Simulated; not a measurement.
# Charge state 0 of H_i (8-fold void) in SiO2 (P3_121), part 2 of 2

Wanted: the geometry of H_i (8-fold void) at charge 0 in SiO2 (P3_121), and the states that it brings. We take a cell of 72 host atoms with 1 H put in.

Plane-wave PAW DFT, r2SCAN; relaxation and single points of a defect supercell.

So far: The starting structure; Relaxation, r2SCAN.

## 2. Relaxation, r2SCAN (continued)

Level of this step: plane-wave PAW DFT, r2SCAN; relaxation of all atoms of a defect supercell.

Step by step:

| step | energy less that of the first step (eV) | largest force component (eV/Å) |
| --- | --- | --- |
| 1 | 0.0000 | 4.7116 |
| 2 | -2.1176 | 2.8822 |
| 3 | -3.3361 | 0.6846 |
| 4 | -3.5058 | 0.1400 |
| 5 | -3.5116 | 0.0375 |
| 6 | -3.5121 | 0.0153 |

The atoms that moved most (Å, from the sites as typed, ahead of the random displacement, the mean shift of all atoms taken out):

| atom | dx | dy | dz | length |
| --- | --- | --- | --- | --- |
| O7 | 0.084 | 0.010 | -0.021 | 0.087 |
| O59 | -0.048 | -0.066 | 0.021 | 0.084 |
| O54 | -0.022 | 0.043 | -0.068 | 0.083 |
| O6 | -0.028 | 0.039 | 0.067 | 0.082 |
| O18 | -0.007 | 0.069 | -0.017 | 0.071 |
| O60 | -0.053 | 0.036 | 0.014 | 0.065 |
| O45 | 0.017 | -0.023 | 0.052 | 0.060 |
| O15 | 0.013 | -0.027 | -0.052 | 0.059 |

The largest force component ends at 0.0153 eV/Å, within the tolerance of 0.02 eV/Å. The energy fell by 3.51 eV, counted from the randomly displaced start.

Neighbours of H73 at the end:

| atom | distance (Å) |
| --- | --- |
| O59 | 2.308 |
| O7 | 2.309 |
| O6 | 2.376 |
| O54 | 2.379 |
| O13 | 2.411 |
| O44 | 2.412 |
| Si1 | 2.474 |
| Si39 | 2.475 |

## 3. Levels and charges at this geometry

Defect states can disperse in a cell of this size, so the energy is taken again at a 2×2×2 shifted mesh, on the relaxed structure. This run also reports how far each state near the gap is spread, and the spin density at the nuclei.

The sampling is now a 2×2×2 shifted mesh.

q0_M1.point/input.yaml reads:

```yaml
crystal:
  checkpoint: "../q0_M1.relax.run"
  host: checkpoint
basis:
  ecutwfc: 500
  xc_grid: 2
hamiltonian:
  xc: r2scan
kpoints:
  mp_grid: { grid: [2, 2, 2], shift: [0.5, 0.5, 0.5] }
magnetization:
  spin_polarized: true
  initial_magnetization: 1
  spin_locking: { lock_magnetization: hard }
scf:
  occupations: { method: fermi_dirac, width: 0.01 }
  max_iter: 80
output:
  forces: true
  eigenvalues: true
  charged_corrections:
    epsilon: [2.49, 2.49, 2.52]
    static_epsilon: [4.62, 4.62, 4.85]
    defect_position: [1.0, 0.173454, 0.083333]
  eigenstates: { localisation: true }
  populations: true
  efg: {}
checkpoint:
  read: "../q0_M1.relax.run"
  write: "../q0_M1.point.run"
  compress: false
  write_wavefunctions: false
  write_every: 100000
```

Launch:

```
$ dft run input.yaml --threads 4 --pin off --max-ram 7536MiB --backend cpu --events-out ev --progress --plain --runs-dir out
```

Numbers of over 12 decimals in the logs are rounded to 6 here.

Log:

```text
[...]
crystal.checkpoint: the structure is that of <dir>, a `relax` run, at its step 6: its result, under r2scan at a charge of 0 e; 73 atoms read, 0 with a starting moment; crystal.structure_sha256 for this input is
[...]
Crystal: 73 atoms, lattice volume = 908.723 Å³
Basis set: ecut = 500 eV, 23025 PW (Γ), exchange–correlation on 144×144×160 points (8 copies of the dense FFT grid, shifted against one another)
Bands: 266, of which v1, the nominal top of the filled ones, is band 193 counted from 1 (192 counted from 0)
Symmetry: 1 space group operations
[...]
k-points: 4 of 8 (time reversal used)
[...]
Stability of the state it starts from, as read at its close in the collinear treatment: not read, because the mixer in use, unlike msr1, does not test its closes by its own steps (another_mixer); its run was given moments
Starting moments: Σ|m| = 1 μB on 73 of 73 sites; this step starts from the density that it was given
[...]
SCF iter   5: F=-42735.625773 eV  HF=-42735.625773 eV  |F-HF|=4.95e-9  |Δ(HF+E_count)|=   4.50e-8  Δρ=1.17e-6 (↑1.17e-6 ↓1.16e-6)  dr2=4.16e-8  dr2_τ=3.31e-10  dr2_m=3.81e-10  M=1.000 μB ∫|m|=1.063 μB  ethr=2.60e-11  ⟨swp⟩=7.9  Hψ=7462  notcnv=0
SCF 1 converged in 5 iterations: F = -42735.625773 eV  dr2 = 4.16e-8
[...]
this state was not tested for a lower state beside it, because the mixer in use, unlike msr1, does not test its closes by its own steps (another_mixer; see scf.mixing.algorithm and scf.lower_state_search)
SCF converged after 5 iterations
Magnetization: 1.0000 μB (193.0000 up, 192.0000 down)
Absolute magnetization: 1.0631 μB (∫|ρ↑−ρ↓|, with the PAW one-centre terms)
[...]
Per-site moments (μB) at R_I (Å): [(-0.00070748, 0.664672), (-0.000181732, 0.665357), (0.000495447, 0.663607), [... 70 left out ...]
Free energy (F): -42735.625773 eV
[...]
Internal energy: -42735.625773 eV  (E = F + TS)
E sigma→0 (E₀):  -42735.625773 eV
Fermi energy:    5.611206 (↑ 6.339488, ↓ 4.864721) eV
[...]
--- Forces (eV/Å), atoms counted from 1 ---
  atom   1  Si    -0.00558292    -0.00468438    -0.00008508
  atom   2  Si    -0.00221447     0.00276359    -0.01140653
  [... 3 atoms left out ...]
  atom   6  O      0.00043180     0.00439454     0.00079577
  atom   7  O      0.00542355     0.00751226    -0.00940706
  [... 5 atoms left out ...]
  atom  13  O      0.00780151    -0.00117786     0.00082782
  [... 25 atoms left out ...]
  atom  39  Si     0.00408841     0.00731780     0.00021931
  [... 3 atoms left out ...]
  atom  43  O     -0.00026770    -0.00300619    -0.00532954
  atom  44  O     -0.00167532    -0.00802148    -0.00104078
  [... 9 atoms left out ...]
  atom  54  O      0.00142751    -0.00146525    -0.00218565
  [... 4 atoms left out ...]
  atom  59  O     -0.01110793    -0.00207039     0.00694852
  [... 13 atoms left out ...]
  atom  73  H     -0.00243490     0.00353979    -0.00007686
  max |Σ_I F_I| component: 3.23e-3 eV/Å
--- PAW observables at the nuclei: V_zz in 10²¹ V/m², potentials from the cell's mean, atoms counted from 1 ---
  atom   1  Si V_zz =    +1.011238   η = 0.4748   by run symmetry: allowed
            electrostatic potential = -1354.135574 V   contact ρ = 12779.660553 e/Å³   contact ρ_s (e/Å³): all electrons -0.028472, valence -0.027392
  [... 8 lines on atoms farther from the defect left out ...]
  atom   6  O  V_zz =    +9.147547   η = 0.1880   by run symmetry: allowed
[...]
atom   7  O  V_zz =    +9.336170   η = 0.1274   by run symmetry: allowed
[...]
atom  13  O  V_zz =    +9.216022   η = 0.1983   by run symmetry: allowed
[...]
atom  39  Si V_zz =    +1.020228   η = 0.4755   by run symmetry: allowed
[...]
atom  43  O  V_zz =    +9.223719   η = 0.2067   by run symmetry: allowed
[...]
atom  44  O  V_zz =    +9.213710   η = 0.1971   by run symmetry: allowed
[...]
atom  54  O  V_zz =    +9.149524   η = 0.1871   by run symmetry: allowed
[...]
atom  59  O  V_zz =    +9.322186   η = 0.1275   by run symmetry: allowed
[...]
atom  73  H  V_zz =    +0.201019   η = 0.4799   by run symmetry: allowed
[...]
--- Band table (eV; the first three rows and the last of 8) ---
[...]
[... further k-points left out ...]
--- Löwdin populations: 73 sites ---
  site symbol       q [e]    m [muB]
     0     Si      2.1550     0.0005
     1     Si      2.1420    -0.0030
  [... 3 atoms left out ...]
     5      O      6.8183     0.0184
     6      O      6.8209     0.0224
  [... 5 atoms left out ...]
    12      O      6.8180     0.0227
  [... 25 atoms left out ...]
    38     Si      2.1550     0.0005
  [... 3 atoms left out ...]
    42      O      6.8217     0.0067
    43      O      6.8180     0.0225
  [... 9 atoms left out ...]
    53      O      6.8184     0.0182
  [... 4 atoms left out ...]
    58      O      6.8209     0.0224
  [... 13 atoms left out ...]
    72      H      0.9961     0.8590
  spilling = 0.013445 (of n_electrons = 385.000000)
```

Elapsed: 3.3 min, on 4 threads of Arm Neoverse V2, shared host; peak memory 6.1 GiB; 12 min of CPU time.

Under r2SCAN at a 2×2×2 shifted mesh the largest force component on this structure is 0.02 eV/Å.

From eigenstates.tsv, first k-point; energies on the run's zero. The participation number counts the atoms that a state is spread over, of 73; bands count from 0.

| spin | band | energy (eV) | occupation | participation | largest share on | share |
| --- | --- | --- | --- | --- | --- | --- |
| down | 186 | 1.913 | 1.00 | 40.2 | O41 | 0.04 |
| down | 187 | 1.940 | 1.00 | 43.8 | O67 | 0.03 |
| down | 188 | 1.970 | 1.00 | 44.8 | O5 | 0.03 |
| down | 189 | 1.984 | 1.00 | 43.7 | O59 | 0.04 |
| down | 190 | 2.009 | 1.00 | 44.2 | O72 | 0.04 |
| down | 191 | 2.021 | 1.00 | 41.1 | O18 | 0.06 |
| down | 192 | 7.735 | 0.00 | 2.3 | H73 | 0.65 |
| down | 193 | 9.609 | 0.00 | 65.3 | O70 | 0.02 |
| down | 194 | 10.221 | 0.00 | 50.8 | O62 | 0.03 |
| down | 195 | 10.318 | 0.00 | 53.7 | O15 | 0.04 |
| down | 196 | 10.544 | 0.00 | 57.8 | O69 | 0.04 |
| up | 187 | 1.929 | 1.00 | 44.1 | O22 | 0.03 |
| up | 188 | 1.960 | 1.00 | 41.2 | O5 | 0.04 |
| up | 189 | 1.971 | 1.00 | 41.9 | O68 | 0.05 |
| up | 190 | 2.000 | 1.00 | 39.5 | O72 | 0.06 |
| up | 191 | 2.013 | 1.00 | 42.8 | O18 | 0.05 |
| up | 192 | 3.520 | 1.00 | 2.5 | H73 | 0.62 |
| up | 193 | 9.560 | 0.00 | 66.6 | O70 | 0.02 |
| up | 194 | 10.216 | 0.00 | 51.1 | O62 | 0.03 |
| up | 195 | 10.289 | 0.00 | 52.5 | O15 | 0.04 |
| up | 196 | 10.484 | 0.00 | 61.2 | O69 | 0.03 |
| up | 197 | 10.949 | 0.00 | 57.2 | O33 | 0.03 |

Under r2SCAN at the first k-point of a 2×2×2 shifted mesh, the highest filled state is spin up, spread over 3 of 73 atoms, and the lowest empty one, 4.21 eV above it, is spin down, spread over 2 of 73 atoms.

Valence electrons by atom (Löwdin), nearest atoms first, with the excess over far atoms of the same element, which can also hold differences between inequivalent host sites (the log counts sites from 0):

| atom | distance from the centre (Å) | electrons | excess |
| --- | --- | --- | --- |
| H73 | 0.06 | 0.996 | - |
| O6 | 2.34 | 6.818 | -0.005 |
| O59 | 2.34 | 6.821 | -0.003 |
| O7 | 2.34 | 6.821 | -0.003 |
| O54 | 2.34 | 6.818 | -0.005 |
| O44 | 2.41 | 6.818 | -0.005 |
| O13 | 2.42 | 6.818 | -0.006 |
| Si39 | 2.48 | 2.155 | 0.018 |

The largest moments in the atoms' spheres: H73 0.72, O59 0.02, O7 0.02, O13 0.02, O44 0.02, O6 0.02 μB.

Isotropic hyperfine couplings from the contact spin densities (Fermi contact term with core polarisation, no dipolar part), the largest:

| atom | isotope | distance from the centre (Å) | contact spin density (e/Å³) | A (MHz) |
| --- | --- | --- | --- | --- |
| H73 | 1H | 0.06 | 2.21 | 1465.0 |
| O59 | 17O | 2.34 | 0.392 | -35.2 |
| O7 | 17O | 2.34 | 0.390 | -35.0 |
| O6 | 17O | 2.34 | 0.189 | -16.9 |
| O54 | 17O | 2.34 | 0.186 | -16.7 |
| O13 | 17O | 2.42 | 0.114 | -10.2 |
| O44 | 17O | 2.41 | 0.113 | -10.2 |
| Si1 | 29Si | 2.48 | -0.0285 | 3.8 |
| Si39 | 29Si | 2.48 | -0.0283 | 3.7 |
| Si55 | 29Si | 3.65 | 0.0226 | -3.0 |

From the caveats of place-levels on the r2SCAN run of this state at a 2×2×2 shifted mesh, each cut to its opening words:

- charge 0 (1 μB): its displacements don't fall off away from the defect: farther atoms stand 0.03 Å off the host's places
- charge 0 (1 μB): flagged: stability check not made

## 4. Summary of results

| Property | Result |
| --- | --- |
| charge | 0 |
| total moment | 1.00 μB, locked in the input |
| energy gained in the first finished relaxation of this state as set up | 3.51 eV, from the start as set up |
| largest displacement from the places given at the start | 0.09 Å |
| neighbours of H73 | O 2.31, O 2.31, O 2.38, O 2.38, O 2.41, O 2.41 Å |
| highest filled state at the first k-point | spin up, spread over 3 of 73 atoms |
| lowest empty state at the first k-point | 4.21 eV above it, spin down, spread over 2 of 73 atoms |
| largest moment in an atom's sphere | 0.72 μB on H73 |
| largest contact hyperfine coupling | 1465 MHz (1H, H73) |

**Reading.** At charge 0 the cell relaxes by 3.51 eV from its start (a figure that depends in part on that start) in its first finished relaxation; after the last one (r2SCAN) atoms stand up to 0.09 Å from the places given at the start; at the first k-point the highest filled state is spread over 3 of 73 atoms and the lowest empty one lies 4.21 eV above it. place-levels (r2SCAN) holds charge 0 at 1 μB, and puts (+1/0) at 4.38 eV (no change of the lowest state) and (0/−1) at 3.84 eV (no change of the lowest state) above the valence top, with a gap of 6.60 eV. The energy fell by 3.512 eV from the randomly displaced start; against the sites as typed, O7 ends farthest off, by 0.09 Å, once the mean shift is taken out. Keep in mind: r2SCAN makes the gap too small and tends to spread out bound carriers.

[Logs are printed without paths, hosts, clocks, repeated set-up lines and the standing remarks that a program may print on its own settings, such as how far it seeks lower states.]

[Hosts, paths, dates, database ids (printed as entryN), source tags and the programs' standing remarks are cut or masked in the printed files.]

[A defect's name tells the site on which it was built; relaxed atoms can leave that site.]

[For some hosts the program warned that the k-mesh of the response run may be too coarse for force constants and the static dielectric constant; such warnings are not shown here.]
